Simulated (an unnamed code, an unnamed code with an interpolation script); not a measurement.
# Zr3N4 (I-43d): what limits a Wannier interpolation of GW

Aim: vary the Wannier model and the GW settings for Zr3N4 (I-43d) and see what the interpolated bands lose.

Program: the unnamed code. Level of theory: maximally localised Wannier functions, LDA, plane waves, PAW; PAW set soft_1. Results are calculated unless marked as measured.

### Step 1. Starting point

The structure is cubic, space group I-43d (No. 220). The conventional cell has a = 6.740 Å, b = 6.740 Å, c = 6.740 Å, α = 90.00°, β = 90.00°, γ = 90.00°. Nearest to Zr lie 8 N at 2.19 to 2.49 Å. Nearest to N lie 6 Zr at 2.19 to 2.49 Å. Farther neighbours and most contacts between anions are not listed.

Structure file:

```cif
data_structure
_symmetry_space_group_name_H-M 'P 1'
_symmetry_Int_Tables_number 1
_cell_length_a 5.8370
_cell_length_b 5.8370
_cell_length_c 5.8370
_cell_angle_alpha 109.471
_cell_angle_beta 109.471
_cell_angle_gamma 109.471
_cell_volume 153.09
loop_
_atom_site_label
_atom_site_type_symbol
_atom_site_fract_x
_atom_site_fract_y
_atom_site_fract_z
_atom_site_occupancy
Zr1 Zr 0.25000 0.62500 0.37500 1
Zr2 Zr 0.37500 0.25000 0.62500 1
Zr3 Zr 0.75000 0.87500 0.12500 1
Zr4 Zr 0.12500 0.75000 0.87500 1
Zr5 Zr 0.62500 0.37500 0.25000 1
Zr6 Zr 0.87500 0.12500 0.75000 1
N7 N 0.12600 0.12600 0.12600 1
N8 N 0.87400 0.50000 0.00000 1
N9 N 0.50000 0.00000 0.37400 1
N10 N 0.00000 0.87400 0.50000 1
N11 N 0.37400 0.50000 0.00000 1
N12 N 0.62600 0.62600 0.62600 1
N13 N 0.00000 0.37400 0.50000 1
N14 N 0.50000 0.00000 0.87400 1
```

The cell and positions come from the Crystallography Open Database and are kept as given unless a step says otherwise.

### Step 2. Wannier model on 8×8×8

Localised functions give a small Hamiltonian that interpolates between mesh points at no cost.

input.yaml

```yaml
crystal:
  lattice:
    - [-3.37, 3.37, 3.37]
    - [3.37, -3.37, 3.37]
    - [3.37, 3.37, -3.37]
  atoms:
    - { symbol: Zr, position: [0.25, 0.625, 0.375] }
    - { symbol: Zr, position: [0.375, 0.25, 0.625] }
    - { symbol: Zr, position: [0.75, 0.875, 0.125] }
    - { symbol: Zr, position: [0.125, 0.75, 0.875] }
    - { symbol: Zr, position: [0.625, 0.375, 0.25] }
    - { symbol: Zr, position: [0.875, 0.125, 0.75] }
    - { symbol: "N", position: [0.126, 0.126, 0.126] }
    - { symbol: "N", position: [0.874, 0.5, 0.0] }
    - { symbol: "N", position: [0.5, 0.0, 0.374] }
    - { symbol: "N", position: [0.0, 0.874, 0.5] }
    - { symbol: "N", position: [0.374, 0.5, 0.0] }
    - { symbol: "N", position: [0.626, 0.626, 0.626] }
    - { symbol: "N", position: [0.0, 0.374, 0.5] }
    - { symbol: "N", position: [0.5, 0.0, 0.874] }
kpoints:
  mp_grid: { grid: [4, 4, 4] }
hamiltonian:
  xc: lda
  pseudopotentials: { kind: paw, paw: { folder: soft_1 }, xc_functional: pbe }
scf:
  occupations: { method: fixed }
  n_extra_bands: 81
output:
  wannier:
    kmesh: [8, 8, 8]
    projections: [{ species: "N", l: p, shell: 2 }, { species: Zr, l: d, shell: 4 }]
    minimise: true
    write_hr: true
    seedname: w
    conv_tol: 1.0e-06
    max_iter: 20000
    stability_check: false
    disentanglement:
      window: [9.56, 25.58]
      frozen_window: [9.56, 19.51]
      conv_tol: 1.0e-08
```

The run is started by

```sh
$ dft run input.yaml --threads 3 --pin off --max-ram 92160MiB --backend cuda --events-out ev --progress --plain --runs-dir out --devices 1 --max-vram 13GiB
```

Numbers of over 12 decimals in the logs are rounded to 6 here.

The program printed:

```text
scf.n_extra_bands = 81 over 56 filled bands (N_el = 112.0): the run solves 137 bands
GPUs: using 1 of 1 available (devices: 1).
Engine: dft, x86_64-unknown-linux-gnu
Pseudopotentials: kind: paw
Pseudopotential: Zr, paw, valence charge 12, recommended cutoff 420 eV (normal), soft_1/Zr.paw
Pseudopotential: N, paw, valence charge 5, recommended cutoff 420 eV (normal), soft_1/N.paw
Functional definition: SPW92
  exchange = slater_x
  correlation = pw_c
device memory: the entry about to start is reckoned to put 4.6 GiB on a device that reports 50.4 GiB free (of which the cap on the GPU budget leaves the run 13.0 GiB)
GPU FFT provider: cuFFT
GPU libraries: cuBLAS 13.8.2, cuFFT 12.4.0, cuSOLVER 12.3.4
Crystal: 14 atoms, lattice volume = 153.091 Å³
Basis set: ecut = 420 eV, 3043 PW (Γ)
Bands: 137, of which v1, the nominal top of the filled ones, is band 56 counted from 1 (55 counted from 0)
Symmetry: 24 space group operations
Space group: I-43d (ITA 220), of the structure as read, at distance tolerance 5.3e-5 Å
k-points: 8 of 64 (time reversal used)
Non-local potential: Zr, projectors of the file, l = 0: 3, l = 1: 2, l = 2: 2, l = 3: 1
Non-local potential: N, projectors of the file, l = 0: 2, l = 1: 2, l = 2: 1
PAW form: soft (Blöchl's): semilocal exchange-correlation on the pseudo side does not see the compensation charge
PAW frozen core: Zr, regenerated for the run's functional, and the local potential with it (the file was generated under x = pbe(κ = 0.804, μ = 0.219515), c = pbe(β = 0.066725))
PAW frozen core: N, regenerated for the run's functional, and the local potential with it (the file was generated under x = pbe(κ = 0.804, μ = 0.219515), c = pbe(β = 0.066725))
PAW one-centre angular grid: Zr, 590 points (default); XC on 64 Gauss nodes
PAW one-centre angular grid: N, 110 points (default); XC on 64 Gauss nodes
Initial density: superposition of atomic densities (chi_scale 0.1, normalization cell, long waves kept (reshape's long-wave potential 0.00 eV rms))
Initial wavefunctions: pseudopotential atomic-orbital guess
GPU buffer pool allocated for 64000 grid points (all kernels)
GPU transforms: local potential and band sums: pruned to the plane-wave sphere, on 40×40×40
Functional: x = slater, c = lda
SCF iter   1: F=—  HF=-27481.945915 eV  |F-HF|=—  |Δ(HF+E_count)|=         —  Δρ=6.77e-2  dr2=8.28e0  ethr=3.10e-3  ⟨swp⟩=4.0  Hψ=3548  notcnv=0  defer=599
preconditioner: auto → Resta (q_TF=auto, 2.590 Å⁻¹)  ε∞=2.2  [insulator: Δε(μ)=1.455 eV  Ē_g=27.321 eV  n_scr=42 (ndim 8)  ℏωp=30.0 eV  f_vac=0.000  ε∞_Penn≈2.2]
SCF iter   2: F=—  HF=-27480.442621 eV  |F-HF|=—  |Δ(HF+E_count)|=    1.50e0  Δρ=4.35e-2  dr2=1.87e0  ethr=3.10e-3  ⟨swp⟩=2.6  Hψ=1491  notcnv=0  defer=613
SCF iter   3: F=—  HF=-27480.094896 eV  |F-HF|=—  |Δ(HF+E_count)|=   3.48e-1  Δρ=1.72e-2  dr2=2.58e-1  ethr=1.67e-3  ⟨swp⟩=2.0  Hψ=780  notcnv=0  defer=620
SCF iter   4: F=—  HF=-27480.057524 eV  |F-HF|=—  |Δ(HF+E_count)|=   3.74e-2  Δρ=3.18e-3  dr2=7.81e-3  ethr=2.30e-4  ⟨swp⟩=2.9  Hψ=837  notcnv=0  defer=628
SCF iter   5: F=—  HF=-27480.057393 eV  |F-HF|=—  |Δ(HF+E_count)|=   1.31e-4  Δρ=3.74e-4  dr2=1.30e-4  ethr=6.97e-6  ⟨swp⟩=3.0  Hψ=964  notcnv=0  defer=628
SCF iter   6: F=—  HF=-27480.056909 eV  |F-HF|=—  |Δ(HF+E_count)|=   4.84e-4  Δρ=3.73e-5  dr2=1.57e-6  ethr=1.16e-7  ⟨swp⟩=1.9  Hψ=720  notcnv=0  defer=600
SCF iter   7: F=—  HF=-27480.056887 eV  |F-HF|=—  |Δ(HF+E_count)|=   2.23e-5  Δρ=5.73e-6  dr2=2.51e-8  ethr=8.93e-11  ⟨swp⟩=13.2  Hψ=7235  notcnv=0
SCF iter   8: F=-27480.056887 eV  HF=-27480.056887 eV  |F-HF|=4.00e-11  |Δ(HF+E_count)|=   7.11e-9  Δρ=3.61e-7  dr2=9.99e-11  ethr=2.24e-11  ⟨swp⟩=1.0  Hψ=2042  notcnv=0
SCF 1 converged in 8 iterations: F = -27480.056887 eV  dr2 = 9.99e-11
[...]
device memory: the entry about to start is reckoned to put 5.8 GiB (of the 5.8 GiB reckoned in all, the device holds 0.1 GiB already) on a device that reports 46.7 GiB free (of which the cap on the GPU budget leaves the run 12.9 GiB)
NSCF: frozen V_eff on 8 k-points
[...]
device memory: the entry about to start is reckoned to put 4.3 GiB on a device that reports 46.8 GiB free (of which the cap on the GPU budget leaves the run 13.0 GiB)
NSCF: frozen V_eff on 32 k-points
the Wannier pass solved 32 of the 512 points of its mesh, and has the states at the others by symmetry: states obtained by the crystal's operations at points that were solved too leave a residual of 4.19e-13 eV (read by the count's bands and the next), within 3.70e-6 eV
SCF converged after 8 iterations
Free energy (F): -27480.056887 eV
Harris-Foulkes:  -27480.056887 eV  (|F-HF|=4.00e-11)
Internal energy: -27480.056887 eV  (E = F + TS)
E sigma→0 (E₀):  -27480.056887 eV
Fermi energy:    15.887463 eV
--- Per-component energies (eV) ---
  E_band       = -115.768660
  E_kinetic    = 2937.895530
  E_local      = -3644.679892  (includes V_loc(G=0)·N_el)
  E_nonlocal   = 750.240185
  E_hartree    = 1149.771951
  E_xc         = -1405.575869
  E_vxc        = -1711.932832  (∫ρ·V_xc dr)
  E_paw        = -18098.113264  (= ΣΔE_a)
  E_vpaw       = -746.841725  (= ΣTr[D̂ρ^β])
  E_aug_tail   = 0.006028  (compensation charges beyond the density's cutoff)
  E_ewald      = -9172.464309
  E_core_change = 2.862753  (= ΣΔE_core)
  E_smearing   = -0.000000  (= −TS)
  E_closure    = 0.000000  (closes the sum)
  Σ components = -27480.056887   (vs F -27480.056887, Δ=0.00e0)
--- Band table (eV; the first three rows and the last of 8) ---
  k-point 0: bands = [... 52 lower, 14.6402, 15.8875, 15.8875, 15.8875, 16.5087, 16.5087, 17.3289, 17.3289, ... 77 higher]
  k-point 1: bands = [... 52 lower, 14.5983, 14.9963, 15.3609, 15.5841, 17.2407, 17.3505, 17.8695, 17.8815, ... 77 higher]
  k-point 2: bands = [... 52 lower, 14.3490, 14.3490, 14.9747, 14.9747, 18.1091, 18.1091, 18.1819, 18.1819, ... 77 higher]
  k-point 7: bands = [... 52 lower, 15.3273, 15.3273, 15.3273, 15.3273, 19.2555, 19.2555, 19.2555, 19.2555, ... 77 higher]
Wannier search: line search 1 of at most 20000: gauge-dependent spread (as the search counts it) 5.3190733 Å², largest recent change 1.0e0 Å² against conv_tol 1.0e-6 Å², 0 stops escaped
```

The job ended after 67 s (1 × NVIDIA H100 80GB HBM3 (shared by 6 runs) with 3 threads of AMD EPYC 7R13 (Zen 3), shared host; peak memory 3.3 GiB; 90 s of CPU time).

In the SCF lines HF is the Harris–Foulkes energy and dr2 the Hartree energy of the density residual, in eV; the loop may stop once dr2 is under the threshold and the program's other checks hold. Hψ counts applications of the Hamiltonian.

This step gave:

```yaml
gauge_invariant_spread: 75.37 Å²
diagonal_spread: 0.006015 Å²
off_diagonal_spread: 3.417 Å²
total_spread: 78.79 Å²
least_projectability: 0.2842
localisation_steps: 47
disentanglement_steps: 93
r_m_s_interpolation_error: 4.10e-5 eV
r_m_s_error_near_the_gap: 4.32e-5 eV
```

Near the gap the model misses directly solved bands by 0.0 meV r.m.s. and by 0 meV at most in the window tested. This tests the starting bands, not the corrections carried with them.

### Step 3. Wannier model on 4×4×4

input.yaml: that of step 2 with these lines changed.

```diff
@@ -30,3 +30,3 @@
   wannier:
-    kmesh: [8, 8, 8]
+    kmesh: [4, 4, 4]
     projections: [{ species: "N", l: p, shell: 2 }, { species: Zr, l: d, shell: 4 }]
```

The program printed:

```text
[...]
GPUs: using 1 of 1 available (devices: 1).
[...]
GPU FFT provider: cuFFT
GPU libraries: cuBLAS 13.8.2, cuFFT 12.4.0, cuSOLVER 12.3.4
Crystal: 14 atoms, lattice volume = 153.091 Å³
Basis set: ecut = 420 eV, 3043 PW (Γ)
Bands: 137, of which v1, the nominal top of the filled ones, is band 56 counted from 1 (55 counted from 0)
Symmetry: 24 space group operations
[...]
k-points: 8 of 64 (time reversal used)
[...]
GPU buffer pool allocated for 64000 grid points (all kernels)
[...]
SCF iter   1: F=—  HF=-27481.945915 eV  |F-HF|=—  |Δ(HF+E_count)|=         —  Δρ=6.77e-2  dr2=8.28e0  ethr=3.10e-3  ⟨swp⟩=4.0  Hψ=3548  notcnv=0  defer=599
[...]
SCF iter   8: F=-27480.056887 eV  HF=-27480.056887 eV  |F-HF|=4.00e-11  |Δ(HF+E_count)|=   7.11e-9  Δρ=3.61e-7  dr2=9.99e-11  ethr=2.24e-11  ⟨swp⟩=1.0  Hψ=2042  notcnv=0
SCF 1 converged in 8 iterations: F = -27480.056887 eV  dr2 = 9.99e-11
[...]
NSCF: frozen V_eff on 8 k-points
[...]
SCF converged after 8 iterations
Free energy (F): -27480.056887 eV
[...]
Internal energy: -27480.056887 eV  (E = F + TS)
E sigma→0 (E₀):  -27480.056887 eV
Fermi energy:    15.887463 eV
[...]
--- Band table (eV; the first three rows and the last of 8) ---
  k-point 0: bands = [... 52 lower, 14.6402, 15.8875, 15.8875, 15.8875, 16.5087, 16.5087, 17.3289, 17.3289, ... 77 higher]
  k-point 1: bands = [... 52 lower, 14.5983, 14.9963, 15.3609, 15.5841, 17.2407, 17.3505, 17.8695, 17.8815, ... 77 higher]
  k-point 2: bands = [... 52 lower, 14.3490, 14.3490, 14.9747, 14.9747, 18.1091, 18.1091, 18.1819, 18.1819, ... 77 higher]
  k-point 7: bands = [... 52 lower, 15.3273, 15.3273, 15.3273, 15.3273, 19.2555, 19.2555, 19.2555, 19.2555, ... 77 higher]
[...]
WARN: <dir> 1472 periodic images of 1312 elements of H(R) lie 4.88e-4 to 1.95e-3 Å beyond their element's nearest image, near the 9.77e-4 Å window within which an element is shared among its images; whether they share it moves the interpolated H(k) by 6.0e-3 eV (Frobenius norm, root mean square over the Brillouin zone); at the model's own mesh points H(k) does not change
```

It took 69 s on 1 × NVIDIA H100 80GB HBM3 (shared by 6 runs) with 3 threads; peak memory 1.2 GiB; 95 s of CPU time.

Numbers from this step:

```yaml
gauge_invariant_spread: 71.26 Å²
diagonal_spread: 0.005107 Å²
off_diagonal_spread: 3.695 Å²
total_spread: 74.96 Å²
least_projectability: 0.2842
localisation_steps: 4844
disentanglement_steps: 38
r_m_s_interpolation_error: 7.29e-4 eV
r_m_s_error_near_the_gap: 8.34e-4 eV
```

Near the gap the model misses directly solved bands by 0.8 meV r.m.s. and by 3 meV at most in the window tested. This tests the starting bands, not the corrections carried with them.

Frozen up to 3.62 eV; above it the model need not follow the bands. Electronic bands along the path, in eV, zero at the valence-band top; v1 is the highest filled band, c1 the lowest empty one:

```tsv
point	v4	v3	v2	v1	c1	c2	c3	c4
Γ	-1.25	0.00	0.00	0.00	0.62	0.62	1.44	1.44
halfway	-1.19	-1.19	-0.50	-0.50	1.77	2.25	2.26	2.26
H	-0.56	-0.56	-0.56	-0.56	3.37	3.37	3.37	3.37
halfway	-1.04	-1.04	-0.77	-0.77	2.47	2.47	2.78	2.78
N	-1.54	-1.54	-0.91	-0.91	2.22	2.22	2.29	2.29
halfway	-1.29	-0.89	-0.53	-0.30	1.35	1.46	1.98	1.99
Γ	-1.25	0.00	0.00	0.00	0.62	0.62	1.44	1.44
halfway	-1.53	-1.22	-0.52	-0.52	1.62	1.62	2.15	2.15
P	-1.72	-1.72	-1.36	-1.36	2.29	2.29	2.83	2.83
halfway	-1.35	-1.35	-0.88	-0.88	2.36	2.46	2.46	2.64
H	-0.56	-0.56	-0.56	-0.56	3.37	3.37	3.37	3.37
jump to P	-1.72	-1.72	-1.36	-1.36	2.29	2.29	2.83	2.83
halfway	-1.57	-1.57	-1.05	-1.05	2.17	2.17	2.42	2.42
N	-1.54	-1.54	-0.91	-0.91	2.22	2.22	2.29	2.29
```

The same for Kohn-Sham, solved directly:

```tsv
point	v4	v3	v2	v1	c1	c2	c3	c4
Γ	-1.25	0.00	0.00	0.00	0.62	0.62	1.44	1.44
H	-0.56	-0.56	-0.56	-0.56	3.37	3.37	3.37	3.37
N	-1.54	-1.54	-0.91	-0.91	2.22	2.22	2.29	2.29
Γ	-1.25	0.00	0.00	0.00	0.62	0.62	1.44	1.44
P	-1.72	-1.72	-1.36	-1.36	2.29	2.29	2.83	2.83
H	-0.56	-0.56	-0.56	-0.56	3.37	3.37	3.37	3.37
P	-1.72	-1.72	-1.36	-1.36	2.29	2.29	2.83	2.83
N	-1.54	-1.54	-0.91	-0.91	2.22	2.22	2.29	2.29
```

### Step 4. A faulty Wannier input

input.yaml: that of step 3 with these lines changed.

```diff
@@ -38,5 +38,2 @@
     stability_check: false
-    disentanglement:
-      window: [9.56, 25.58]
-      frozen_window: [9.56, 19.51]
-      conv_tol: 1.0e-08
+    disentanglement: { window: [9.56, 25.58] }
```

The program printed:

```text
[...]
GPUs: using 1 of 1 available (devices: 1).
[...]
GPU FFT provider: cuFFT
GPU libraries: cuBLAS 13.8.2, cuFFT 12.4.0, cuSOLVER 12.3.4
Crystal: 14 atoms, lattice volume = 153.091 Å³
Basis set: ecut = 420 eV, 3043 PW (Γ)
Bands: 137, of which v1, the nominal top of the filled ones, is band 56 counted from 1 (55 counted from 0)
Symmetry: 24 space group operations
[...]
k-points: 8 of 64 (time reversal used)
[...]
GPU buffer pool allocated for 64000 grid points (all kernels)
[...]
SCF iter   1: F=—  HF=-27481.945915 eV  |F-HF|=—  |Δ(HF+E_count)|=         —  Δρ=6.77e-2  dr2=8.28e0  ethr=3.10e-3  ⟨swp⟩=4.0  Hψ=3548  notcnv=0  defer=599
[...]
SCF iter   8: F=-27480.056887 eV  HF=-27480.056887 eV  |F-HF|=4.00e-11  |Δ(HF+E_count)|=   7.11e-9  Δρ=3.61e-7  dr2=9.99e-11  ethr=2.24e-11  ⟨swp⟩=1.0  Hψ=2042  notcnv=0
SCF 1 converged in 8 iterations: F = -27480.056887 eV  dr2 = 9.99e-11
[...]
SCF converged after 8 iterations
Free energy (F): -27480.056887 eV
[...]
Internal energy: -27480.056887 eV  (E = F + TS)
E sigma→0 (E₀):  -27480.056887 eV
Fermi energy:    15.887463 eV
[...]
--- Band table (eV; the first three rows and the last of 8) ---
  k-point 0: bands = [... 52 lower, 14.6402, 15.8875, 15.8875, 15.8875, 16.5087, 16.5087, 17.3289, 17.3289, ... 77 higher]
  k-point 1: bands = [... 52 lower, 14.5983, 14.9963, 15.3609, 15.5841, 17.2407, 17.3505, 17.8695, 17.8815, ... 77 higher]
  k-point 2: bands = [... 52 lower, 14.3490, 14.3490, 14.9747, 14.9747, 18.1091, 18.1091, 18.1819, 18.1819, ... 77 higher]
  k-point 7: bands = [... 52 lower, 15.3273, 15.3273, 15.3273, 15.3273, 19.2555, 19.2555, 19.2555, 19.2555, ... 77 higher]
[...]
```

Elapsed: 64 s, on 1 × NVIDIA H100 80GB HBM3 (shared by 6 runs) with 3 threads; peak memory 1.2 GiB.

This step gave:

```yaml
gauge_invariant_spread: 71.18 Å²
diagonal_spread: 0.005244 Å²
off_diagonal_spread: 3.662 Å²
total_spread: 74.84 Å²
least_projectability: 0.2842
localisation_steps: 4760
disentanglement_steps: 59
r_m_s_interpolation_error: 0.003710 eV
r_m_s_error_near_the_gap: 0.005295 eV
```

No frozen window. The electronic bands at the labelled points (eV, zero at the valence-band top; v1 is the highest filled band, c1 the lowest empty one):

```tsv
point	v4	v3	v2	v1	c1	c2	c3	c4
Γ	-1.25	0.00	0.00	0.00	0.62	0.62	1.44	1.44
halfway	-1.19	-1.19	-0.50	-0.50	1.77	2.25	2.26	2.26
H	-0.56	-0.56	-0.56	-0.56	3.37	3.37	3.37	3.37
halfway	-1.04	-1.04	-0.77	-0.77	2.47	2.47	2.78	2.78
N	-1.54	-1.54	-0.91	-0.91	2.22	2.22	2.29	2.29
halfway	-1.29	-0.85	-0.53	-0.30	1.35	1.46	1.98	1.99
Γ	-1.25	0.00	0.00	0.00	0.62	0.62	1.44	1.44
halfway	-1.53	-1.17	-0.53	-0.53	1.62	1.62	2.15	2.15
P	-1.72	-1.72	-1.36	-1.36	2.29	2.29	2.83	2.83
halfway	-1.35	-1.35	-0.88	-0.88	2.36	2.46	2.46	2.64
H	-0.56	-0.56	-0.56	-0.56	3.37	3.37	3.37	3.37
jump to P	-1.72	-1.72	-1.36	-1.36	2.29	2.29	2.83	2.83
halfway	-1.57	-1.57	-1.05	-1.05	2.17	2.17	2.42	2.42
N	-1.54	-1.54	-0.91	-0.91	2.22	2.22	2.29	2.29
```

The same for Kohn-Sham, solved directly:

(Unchanged from step 3.)

The fault put into this input: nothing frozen.

### Step 5. G0W0: 4×4×4 mesh, 638 empty bands, screening to 150 eV, PAW set soft_1 files

Now the one-shot GW correction: screening in the RPA, then the self-energy of the levels asked for.

This step: G0W0 on LDA, plane waves, PAW; PAW set soft_1.

input.yaml: that of step 4 with these lines changed.

```diff
@@ -27,13 +27,6 @@
   occupations: { method: fixed }
-  n_extra_bands: 81
-output:
-  wannier:
-    kmesh: [4, 4, 4]
-    projections: [{ species: "N", l: p, shell: 2 }, { species: Zr, l: d, shell: 4 }]
-    minimise: true
-    write_hr: true
-    seedname: w
-    conv_tol: 1.0e-06
-    max_iter: 20000
-    stability_check: false
-    disentanglement: { window: [9.56, 25.58] }
+gw:
+  n_empty_bands: 638
+  ecut_chi: 150.0
+  qp_bands: [v24, c8]
+  screening: { model: contour_deformation }
```

The program printed:

```text
GPUs: using 1 of 1 available (devices: 1).
[...]
GPU FFT provider: cuFFT
GPU libraries: cuBLAS 13.8.2, cuFFT 12.4.0, cuSOLVER 12.3.4
Crystal: 14 atoms, lattice volume = 153.091 Å³
Basis set: ecut = 420 eV, 3043 PW (Γ)
Bands: 70, of which v1, the nominal top of the filled ones, is band 56 counted from 1 (55 counted from 0)
Symmetry: 24 space group operations
[...]
k-points: 8 of 64 (time reversal used)
[...]
0    40     11.4830   -21.3052     3.8340   -17.3235  0.7188    11.3348    11.3353  root
[...]
7    61     19.2555   -12.4355    -5.1197   -18.3041  0.7610    20.0147    20.0043  root
     7    62     19.2555   -12.4355    -5.1197   -18.3041  0.7610    20.0147    20.0043  root
     7    63     19.6024   -12.2993    -5.6980   -18.8224  0.7594    20.4413    20.4275  root
     7    64     19.6024   -12.2993    -5.6980   -18.8224  0.7594    20.4413    20.4275  root
[key lines of the parts left out:]
SCF converged after 8 iterations
Free energy (F): -27480.056887 eV
Fermi energy:    15.887459 eV
```

The job ended after 2.1 min (1 × NVIDIA H100 80GB HBM3 (shared by 6 runs) with 3 threads; peak memory 2 GiB).

The G0W0 gap on the mesh is 1.276 eV.

(Part 1 of 2 ends here.)

[Paths, hosts, dates, memory and timing lines, banners, echoed tables and standing remarks are left out of the program output.]

[Logs are printed without paths, hosts, clocks, repeated set-up lines and the standing remarks that a program may print on its own settings, such as how far it seeks lower states.]

[Runs of the session that timed out or met a known fault of the program may be left out.]

[Hosts, paths, dates, database ids (printed as entryN), source tags and the programs' standing remarks are cut or masked in the printed files.]
